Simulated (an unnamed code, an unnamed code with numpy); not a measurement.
# ZnCdSe2: band edges against volume, part 3 of 3

Wanted: the band edges of ZnCdSe2 over a range of volumes. The cell was relaxed beforehand at this level; its volume lies 5.9 % under that of the starting entry.

unnamed code; DFT PBEsol, scalar-relativistic, plane waves, PAW.

So far, gap on the ground-state mesh (eV): step 2 (tight relaxation) 0.629; step 8 (curvature at the band edges, V/V0 1.03) 0.566; step 11 (curvature at the band edges, V/V0 0.97) 0.694; step 14 (curvature at the band edges, V/V0 0.94) 0.761; step 17 (effective masses, V/V0 0.9) 0.853.

**18. Another volume, V/V0 0.85**

The cell differs from the one that the last finished run ended in (a 7.006 → 6.835 Å, b 7.006 → 6.835 Å, c 7.006 → 6.835 Å, α 32.9 → 33.3°, β 32.9 → 33.3°, γ 32.9 → 33.3°).

input.yaml reads:

```yaml
crystal:
  lattice:
    - [1.9557807134, 1.1291705214, 6.4513532794]
    - [-1.9557807134, 1.1291705214, 6.4513532794]
    - [0.0, -2.2583410428, 6.4513532794]
  atoms:
    - { symbol: Zn, position: [0.5005948249, 0.5005948249, 0.5005948249] }
    - { symbol: Cd, position: [0.9981002981, 0.9981002981, 0.9981002981] }
    - { symbol: Se, position: [0.8697771916, 0.8697771916, 0.8697771916] }
    - { symbol: Se, position: [0.3815276853, 0.3815276853, 0.3815276853] }
kpoints:
  mp_grid: { grid: [12, 12, 12] }
hamiltonian:
  xc: pbesol
scf:
  occupations: { method: gaussian, width: 0.02 }
output:
  forces: true
  stress: true
  eigenvalues: true
relax:
  adjacent_minimum: "off"
  f_tol: 0.001
  max_steps: 60
  cell: { stress_tol: 0.02, fix: [volume] }
```

Started as:

```sh
> dft run input.yaml --threads 4 --pin off --max-ram 8192MiB --backend cpu --events-out ev --progress --plain --runs-dir out
```

Wall time 81 s (4 threads of Intel Xeon Platinum 8559C (Emerald Rapids), shared host); peak memory 0.87 GiB.

The relaxation ends with a largest force component of 1.1e-4 eV/Å.

**19. Band mesh and path, V/V0 0.85**

input.yaml reads:

```yaml
crystal:
  lattice:
    - [1.9431919588, 1.1219024005, 6.5352128001]
    - [-1.9431919588, 1.1219024005, 6.5352128001]
    - [0.0, -2.243804801, 6.5352128001]
  atoms:
    - { symbol: Zn, position: [0.5014558547, 0.5014558547, 0.5014558547] }
    - { symbol: Cd, position: [0.9957857523, 0.9957857523, 0.9957857523] }
    - { symbol: Se, position: [0.8693790544, 0.8693790544, 0.8693790544] }
    - { symbol: Se, position: [0.3833793384, 0.3833793384, 0.3833793384] }
kpoints:
  mp_grid: { grid: [12, 12, 12] }
  band_path:
    path:
      - [[0.0, 0.0, 0.0], [-0.5, -0.5, -0.5], [-0.5, -0.18631381, -0.81368619]]
      - [[-0.18631381, 0.18631381, -0.5], [0.0, 0.0, -0.5], [0.0, 0.0, 0.0], [0.0, 0.34315691, -0.34315691]]
      - [[-0.34315691, 0.0, -0.65684309], [-0.5, 0.0, -0.5], [0.0, 0.0, 0.0]]
    npoints: 8
hamiltonian:
  xc: pbesol
scf:
  occupations: { method: gaussian, width: 0.01 }
  n_extra_bands: 10
output:
  eigenvalues: true
  boltztrap: { nscf_kmesh: [12, 12, 12] }
checkpoint:
  read: start.run
  write: ck
  compress: false
  write_wavefunctions: false
  write_every: 100000
```

The job ended after 20 s (4 threads; peak memory 0.82 GiB).

The electronic bands at the labelled points (eV, zero at the Fermi level of the run; v1 is the highest filled band, c1 the lowest empty one):

| point | v4 | v3 | v2 | v1 | c1 | c2 | c3 | c4 |
| --- | --- | --- | --- | --- | --- | --- | --- | --- |
| Γ | -1.84 | -0.88 | -0.48 | -0.48 | 0.48 | 2.18 | 4.86 | 4.98 |
| halfway | -1.74 | -1.74 | -0.64 | -0.64 | 1.40 | 2.34 | 4.71 | 5.14 |
| T | -1.61 | -1.61 | -0.81 | -0.81 | 1.72 | 2.71 | 4.67 | 5.28 |
| halfway | -3.25 | -2.93 | -2.21 | -1.71 | 2.89 | 3.86 | 3.92 | 4.64 |
| H2 | -4.39 | -3.79 | -2.78 | -2.66 | 2.93 | 3.15 | 5.07 | 5.64 |
| jump to H0 | -4.39 | -3.79 | -2.78 | -2.66 | 2.93 | 3.15 | 5.07 | 5.64 |
| halfway | -4.25 | -3.83 | -3.10 | -2.55 | 4.10 | 4.22 | 4.33 | 4.96 |
| L | -3.74 | -3.54 | -3.01 | -2.06 | 2.47 | 3.54 | 4.51 | 5.01 |
| halfway | -3.23 | -2.48 | -1.60 | -1.35 | 2.54 | 3.29 | 4.23 | 5.49 |
| Γ | -1.84 | -0.88 | -0.48 | -0.48 | 0.48 | 2.18 | 4.86 | 4.98 |
| halfway | -3.69 | -3.12 | -2.27 | -1.17 | 2.88 | 4.36 | 4.58 | 4.97 |
| S0 | -4.53 | -3.74 | -2.90 | -2.62 | 2.76 | 4.03 | 4.28 | 5.71 |
| jump to S2 | -4.53 | -3.74 | -2.90 | -2.62 | 2.76 | 4.03 | 4.28 | 5.71 |
| halfway | -4.04 | -3.21 | -2.48 | -2.11 | 2.15 | 2.78 | 3.79 | 4.76 |
| F | -3.40 | -3.40 | -1.88 | -1.51 | 1.65 | 1.91 | 2.81 | 5.58 |
| halfway | -3.33 | -2.69 | -1.35 | -1.04 | 1.91 | 3.09 | 4.83 | 5.68 |
| Γ | -1.84 | -0.88 | -0.48 | -0.48 | 0.48 | 2.18 | 4.86 | 4.98 |

The path shows a direct gap of 0.97 eV (valence top at Γ, conduction bottom at Γ).

**20. Effective masses, V/V0 0.85**

input.yaml, the sections that differ from step 19:

```yaml
kpoints:
  mp_grid: { grid: [12, 12, 12] }
output:
  eigenvalues: true
  eigenstates:
    kpoints:
      - [0.0, 0.0, 0.0]
      - [0.002474149, -0.002474149, 0.0]
      - [0.001428451, 0.001428451, -0.002856901]
      - [0.008320891, 0.008320891, 0.008320891]
      - [0.002759554, -0.00073942, -0.002020134]
      - [0.00073942, -0.002759554, 0.002020134]
      - [0.007633246, 0.004134271, 0.005883759]
      - [-0.004134271, -0.007633246, -0.005883759]
      [... 98 more points cut here ...]
# crystal, hamiltonian, scf, checkpoint: as in step 19
```

It took 15 s on 4 threads; peak memory 0.81 GiB.

Principal masses from central differences at 0.008 and 0.03 1/Å; none where several bands meet, where no mass tensor could be fitted or where the gap at the point is too small for a parabola. Band extrema:

| band | point | k1 | k2 | k3 | valleys in the zone | degeneracy | E - E_VBM (eV) | direct gap there (eV) | m1 (m_e) | m2 (m_e) | m3 (m_e) | DOS mass of one valley (m_e) | conductivity mass (m_e) | non-parabolicity (1/eV) |
| --- | --- | --- | --- | --- | --- | --- | --- | --- | --- | --- | --- | --- | --- | --- |
| conduction | Γ | 0 | 0 | 0 | 1 | 1 | 0.9698 | 0.9698 | 0.0915 | 0.0915 | 0.0995 | 0.0941 | 0.094 | 0.92 |
| valence | Γ | 0 | 0 | 0 | 1 | 2 | 0 | 0.9698 | - | - | - | - | - | - |

At V/V0 = 0.85 the gap is 0.97 eV, from Γ to Γ, against 0.85 eV (Γ to Γ) at 0.9.

**21. The series**

This step: DFT PBEsol, scalar-relativistic, plane waves, PAW (unnamed code with numpy post-processing).

Series, by row:

| V/V0 | pressure (GPa) | gap (eV) | VBM | CBM | electron conductivity mass (m_e) | hole conductivity mass (m_e) |
| --- | --- | --- | --- | --- | --- | --- |
| 1.06 | -2.89 | 0.505 | Γ | Γ | 0.0559 | 0.816 |
| 1.03 | -1.57 | 0.5658 | Γ | Γ | 0.0613 | 0.783 |
| 0.97 | 1.85 | 0.6938 | Γ | Γ | 0.0721 | 0.722 |
| 0.94 | 4.03 | 0.7611 | Γ | Γ | 0.0775 | 0.694 |
| 0.9 | 7.58 | 0.8534 | Γ | Γ | 0.085 | 0.659 |
| 0.85 | 13.28 | 0.9698 | Γ | Γ | 0.094 | 0.62 |

Gap against pressure:

| pressure (GPa) | gap (eV) |
| --- | --- |
| -2.89 | 0.505 |
| -1.57 | 0.566 |
| 1.85 | 0.694 |
| 4.03 | 0.761 |
| 7.58 | 0.853 |
| 13.28 | 0.970 |

**22. Results**

| Item | Value |
| --- | --- |
| V/V0, first and last | 1.06 and 0.85 |
| pressure (GPa), first and last | -2.89 and 13.28 |
| gap (eV), first and last | 0.505 and 0.9698 |
| electron conductivity mass (m_e), first and last | 0.0559 and 0.094 |
| hole conductivity mass (m_e), first and last | 0.816 and 0.62 |

A parabola through the 4 points from -2.9 to 4.0 GPa with the conduction minimum at Γ gives a gap of 0.63 eV and a slope of 38 meV/GPa at zero pressure. The gap opens with pressure over the whole range. A real crystal may change phase within this range. Semilocal functionals usually give gaps that are too small, and light masses that are too light along with them. Spin–orbit coupling is left out, which can shift and split bands of the heavier elements.

[Launcher and loader lines and one remark on files are left out of these logs.]

[Logs are printed without paths, hosts, clocks, repeated set-up lines and the standing remarks that a program may print on its own settings, such as how far it seeks lower states.]

[Hosts, paths, dates, database ids (printed as entryN), source tags and the programs' standing remarks are cut or masked in the printed files.]
